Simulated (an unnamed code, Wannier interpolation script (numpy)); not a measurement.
# TiW: cost and accuracy of the Hall conductivities, part 2 of 2

Cheaper and tighter settings are run for TiW. Which results move, and what do they cost?

unnamed code; PBE, plane waves, spinors with spin–orbit coupling; Wannier interpolation.

So far, spin Hall conductivity: step 4 (interpolation on dense meshes) -597; step 7 (Berry-phase sums) -563.

## 8. SCF on spinors, the unnamed code

Level of this step: PBE plane-wave DFT on spinors with spin-orbit coupling, PAW potentials (unnamed code).

The chain is run anew with the self-consistent mesh, the Wannier mesh and the top of the frozen window raised together, so their effects aren't told apart.

File input.yaml:

```yaml
crystal:
  lattice:
    - [1.59372522, -2.2546343387, 0.0]
    - [1.59372522, 2.2546343387, 0.0]
    - [0.0, 0.0, 4.4681168022]
  atoms:
    - { symbol: Ti, position: [0.0, 0.0, 0.0] }
    - { symbol: W, position: [0.5, 0.5, 0.5] }
kpoints:
  mp_grid: { grid: [10, 10, 6] }
  band_path:
    path:
      - [0.0, 0.0, 0.0]
      - [-0.5, 0.5, 0.0]
      - [-0.3749150209, 0.6250849791, 0.0]
      - [0.3749150209, 0.3749150209, 0.0]
      - [0.0, 0.0, 0.0]
      - [0.0, 0.0, 0.5]
    npoints: 15
scf:
  occupations: { method: fermi_dirac, width: 0.05 }
  n_extra_bands: 28
  max_iter: 120
hamiltonian:
  xc: pbe
magnetization:
  noncollinear: true
  spin_orbit: true
output:
  write_bands: true
  eigenvalues: true
checkpoint:
  write: ck
```

Started as:

```console
$ dft run input.yaml --threads 4 --pin off --max-ram 9216MiB --backend cpu --events-out ev --progress --plain --runs-dir out
```

Numbers of over 12 decimals in the logs are rounded to 6 here.

Output:

```text
[...]
Crystal: 2 atoms, lattice volume = 32.110 Å³
Basis set: ecut = 420 eV, 633 PW (Γ)
Bands: 54, of which v1, the nominal top of the filled ones, is band 26 counted from 1 (25 counted from 0)
Symmetry: 8 space group operations + 8 with time reversal
[...]
k-points: 124 of 600
Projection manifold: j_resolved (fully-relativistic pseudo-atomic orbitals)
[...]
k-point 0: bands = [... 22 lower, 18.2575, 18.2575, 18.4130, 18.4130, 18.6467, 18.6467, 19.4028, 19.4028, ... 24 higher]
  k-point 1: bands = [... 22 lower, 18.3045, 18.3045, 18.4516, 18.4516, 18.6069, 18.6069, 18.8067, 18.8067, ... 24 higher]
  k-point 2: bands = [... 22 lower, 17.5059, 17.5059, 18.2268, 18.2268, 18.4727, 18.4727, 19.2798, 19.2798, ... 24 higher]
  k-point 123: bands = [... 22 lower, 16.7580, 16.7580, 18.1444, 18.1444, 19.1333, 19.1333, 19.2028, 19.2028, ... 24 higher]
[key lines of the parts left out:]
SCF converged after 10 iterations
Magnetization: |M| = 0.0000 μB,  M = (+0.0000, +0.0000, +0.0000) μB
Free energy (F): -12909.241573 eV
Fermi energy:    17.951311 eV
```

Run time: 10 s. Hardware: 4 threads of Intel Xeon Platinum 8488C (Sapphire Rapids), shared host; peak memory 0.77 GiB.

This step gave:

```
Fermi energy : 17.95 eV
```

The run, held to time reversal, converged; its Fermi energy lies at 17.95 eV on this program's zero.

Against the run before, the free energy moves by -1.9 meV an atom.

## 9. Overlaps and projections

The Wannier step is made anew for this run.

Trial orbitals: Ti 4s, Ti 4p, Ti 3d, W 6s, W 6p and W 5d (36 spinor functions). The windows are counted from the Fermi energy of the run before: outer to 39.1 eV above it, frozen to 4.0 eV.

input.yaml, the sections that differ from step 8:

```yaml
kpoints:
  mp_grid: { grid: [10, 10, 6] }
checkpoint:
  read: ck
output:
  wannier:
    kmesh: [7, 7, 4]
    projections:
      - { species: Ti, l: s, shell: 4 }
      - { species: Ti, l: p, shell: 4 }
      - { species: Ti, l: d, shell: 3 }
      - { species: W, l: s, shell: 6 }
      - { species: W, l: p, shell: 6 }
      - { species: W, l: d, shell: 5 }
    seedname: w
    disentanglement:
      window: [10.18, 57.04]
      frozen_window: [10.18, 21.95]
      conv_tol: 1.0e-07
      mix: 1.0
    minimise: true
    conv_tol: 1.0e-05
    max_iter: 1500
    write_tb: true
# crystal, scf, hamiltonian, magnetization: as in step 8
```

Output:

```text
[...]
Crystal: 2 atoms, lattice volume = 32.110 Å³
Basis set: ecut = 420 eV, 633 PW (Γ)
Bands: 54, of which v1, the nominal top of the filled ones, is band 26 counted from 1 (25 counted from 0)
Symmetry: 8 space group operations + 8 with time reversal
[...]
k-points: 124 of 600
Projection manifold: j_resolved (fully-relativistic pseudo-atomic orbitals)
[...]
WARN: <dir> 594 periodic images of 578 elements of H(R) lie 4.88e-4 to 1.95e-3 Å beyond their element's nearest image, near the 9.77e-4 Å window within which an element is shared among its images; whether they share it moves the interpolated H(k) by 2.4e-2 eV (Frobenius norm, root mean square over the Brillouin zone); at the model's own mesh points H(k) does not change
[key lines of the parts left out:]
SCF converged after 2 iterations
Magnetization: |M| = 0.0000 μB,  M = (+0.0000, +0.0000, +0.0000) μB
Free energy (F): -12909.241573 eV
Fermi energy:    17.951311 eV
```

Elapsed: 56 s, on 4 threads; peak memory 1.6 GiB; 3.1 min of CPU time.

Numbers from this step:

- gauge-invariant spread: 32.89 Å²
- total spread: 39.79 Å²
- line searches of the spread: 39
- subspace iterations: 148
- mean miss of frozen states between mesh points: 0.001934 eV

## 10. Berry-phase sums

The script again builds its own model from the overlaps and sums it.

File berry.in:

```
seed = w
model = projections
fermi_energy = 17.95131
temperature = 300
threads = 4
electrons = 10
meshes = 21 21 12  42 42 24  63 63 36
reduce_mesh = true
outer_window = 10.18 56.46
frozen_window = 10.18 21.95
subspace_iterations = 15
spread_steps = 150
start = atomic
broadening = 0.05
bands_file = bands.tsv
path = 0 0 0  -0.5 0.5 0  -0.37491502 0.62508498 0  0.37491502 0.37491502 0  0 0 0  0 0 0.5
check_window = 1.5
```

Started as:

```console
$ python berry.py berry.in
```

Output:

```text
Wannier interpolation of Berry-phase quantities

 bands 86, functions 36, k-points 196 (7 7 4), neighbours 8
 states in the outer window: 60 to 68; frozen: 16 to 24
 subspace: Omega_I = 33.3159 A^2 after 15 iterations; least singular value of the projections 5.24e-02; spread descent 64 steps; share on the trial orbitals 0.9890
 total spread 54.5363 A^2
   n      centre (A)                     spread (A^2)
   1    0.0001    0.0000    0.0000     1.7846
   2   -0.0001    0.0000    0.0000     1.7846
   3    0.0000    0.0000    0.0000     2.3235
   4    0.0000    0.0000    0.0000     2.3235
   5   -0.0001    0.0000    0.0000     2.2731
   6    0.0001    0.0000    0.0000     2.2731
[...]
sums are averaged over 16 operations of the point group (8 with time reversal)
 Fermi level of the model for 10 electrons at 300 K: 17.9461 eV (-5 meV from the typed one)

 bands on the path within 1.5 eV of the Fermi level: miss against the run's own, r.m.s. 7.5 meV, largest 29 meV (800 levels)
 model ready after 48 s

 anomalous Hall conductivity at the Fermi level (S/cm)
   mesh            T = 0: yz          zx          xy    |  T: yz          zx          xy       seconds   points summed
   21   21   12          0.0         0.0         0.0  |         0.0         0.0         0.0       7.4      5292
   42   42   24          0.0         0.0         0.0  |         0.0         0.0         0.0      16.4     10192
   63   63   36          0.0         0.0         0.0  |         0.0         0.0         0.0      31.7     24500
 mesh 21 21 12: spin Hall z:xy x:yz y:zx    -545.7      -9.6    -323.8; orbital    4558.5    4905.8    3514.3; Nernst   0.000   0.000   0.000
 mesh 42 42 24: spin Hall z:xy x:yz y:zx    -534.8      -7.5    -318.1; orbital    4439.0    4959.7    3519.6; Nernst   0.000   0.000   0.000
 mesh 63 63 36: spin Hall z:xy x:yz y:zx    -538.4      -8.4    -318.9; orbital    4467.3    4944.1    3513.9; Nernst   0.000   0.000   0.000
 largest part removed by the averaging on the shifted mesh 21 21 12 (noise of model and mesh): ahc 0, shc 41, ohc 86

 at the Fermi level, T = 300 K: states below 10.000, density of states 2.952 /eV a cell
[...]
plasma energies xx yy zz (eV):    6.589    6.222    6.526
[...]
spin Hall conductivity ((hbar/e) S/cm); rows current, columns field
   x         0.0        0.0        0.0
             0.0        0.0       -8.4
             0.0       40.6        0.0
   y         0.0        0.0      335.7
             0.0        0.0        0.0
          -318.9        0.0        0.0
   z         0.0     -538.4        0.0
           588.8        0.0        0.0
             0.0        0.0        0.0
 orbital (atom-centred) Hall conductivity ((hbar/e) S/cm); rows current, columns field
   x         0.0        0.0        0.0
             0.0        0.0     4944.1
             0.0    -3965.9        0.0
   y         0.0        0.0    -2757.9
             0.0        0.0        0.0
          3513.9        0.0        0.0
   z         0.0     4467.3        0.0
         -4624.7        0.0        0.0
             0.0        0.0        0.0
[...]
done after 103 s
```

The job ended after 1.7 min (4 threads; peak memory 0.91 GiB; 4.3 min of CPU time).

The model follows the run's bands within 1.5 eV of the Fermi energy to 7.5 meV r.m.s. and 29 meV at worst, inside the 50 and 400 meV that were set as limits.

On the meshes from coarse to fine the spin Hall component z:xy at 300 K reads -546, -535 and -538 (hbar/e) S/cm. The last step changes it by under 1 %, so at the Fermi energy the sum has settled for this model.

## 11. The runs together

```tsv
run	spin Hall conductivity ((hbar/e) S/cm)	miss along the path near the Fermi energy, r.m.s. (eV)	core-minutes
420 eV, SCF 7×7×4, Wannier 4×4×3	-597	0.0423	5.5
420 eV, SCF 8×8×5, Wannier 5×5×3	-563	0.0196	7.0
420 eV, SCF 10×10×6, Wannier 7×7×4	-538	0.00754	11
```

The runs together, line y:zx. Spin Hall conductivity, y:zx against shift of the Fermi energy, zero at the neutral filling; values in (hbar/e) S/cm:

```tsv
shift of the Fermi energy (eV)	420 eV, SCF 7×7×4, Wannier 4×4×3	420 eV, SCF 8×8×5, Wannier 5×5×3	420 eV, SCF 10×10×6, Wannier 7×7×4
-1.50	112	97.4	70.2
-1.40	4.5	171	122
-1.30	-154	20.2	-96.5
-1.20	-73.1	-42.7	-43.7
-1.10	-36.7	24.1	29.9
-1.00	8.6	20.7	28.1
-0.90	58.7	43.5	72
-0.80	253	185	215
-0.65	544	346	339
-0.55	315	231	195
-0.45	-124	-119	-84.1
-0.35	-407	-322	-311
-0.25	-511	-438	-452
-0.15	-521	-472	-494
-0.05	-406	-389	-390
0.00	-332	-326	-319
0.05	-278	-282	-265
0.15	-241	-246	-202
0.25	-291	-268	-210
0.35	-449	-393	-361
0.45	-557	-582	-560
0.55	-645	-657	-670
0.65	-779	-729	-731
0.80	-710	-693	-676
0.90	-621	-562	-558
1.00	-498	-472	-472
1.10	-464	-476	-462
1.20	-564	-578	-554
1.30	-594	-643	-618
1.40	-551	-571	-560
1.50	-490	-470	-494
```

## 12. Results

```json
{
  "spin Hall conductivity z:xy, 420 eV, SCF 7×7×4, Wannier 4×4×3": "-597 (hbar/e) S/cm",
  "spin Hall conductivity z:xy, 420 eV, SCF 8×8×5, Wannier 5×5×3": "-563 (hbar/e) S/cm",
  "spin Hall conductivity z:xy, 420 eV, SCF 10×10×6, Wannier 7×7×4": "-538 (hbar/e) S/cm"
}
```

**Reading.** From the first to the last of the runs compared the spin Hall conductivity goes from -597 to -538 (hbar/e) S/cm, at 2.1 times the cost; the last two runs agree within 5 %. Some of the Wannier steps also ran the program's own minimisation, which adds to their cost and isn't used in the sums. Only the intrinsic part is computed; wherever there are carriers, scattering adds side-jump and skew parts of either sign. The cell comes from a database of computed structures and need not be a phase that has been made.

[Logs and program files are shortened in this print: banners, set-up blocks, solver, clock and traceback lines can be left out without a mark of their own.]

[Logs are printed without paths, hosts, clocks, repeated set-up lines and the standing remarks that a program may print on its own settings, such as how far it seeks lower states.]

[Hosts, paths, dates, database ids (printed as entryN), source tags and the programs' standing remarks are cut or masked in the printed files.]

[Where a cell is said to come from a database of computed structures, the database is the Materials Project.]

[Lattice constants of own cells that a recipe calls measured were typed without a cited source.]
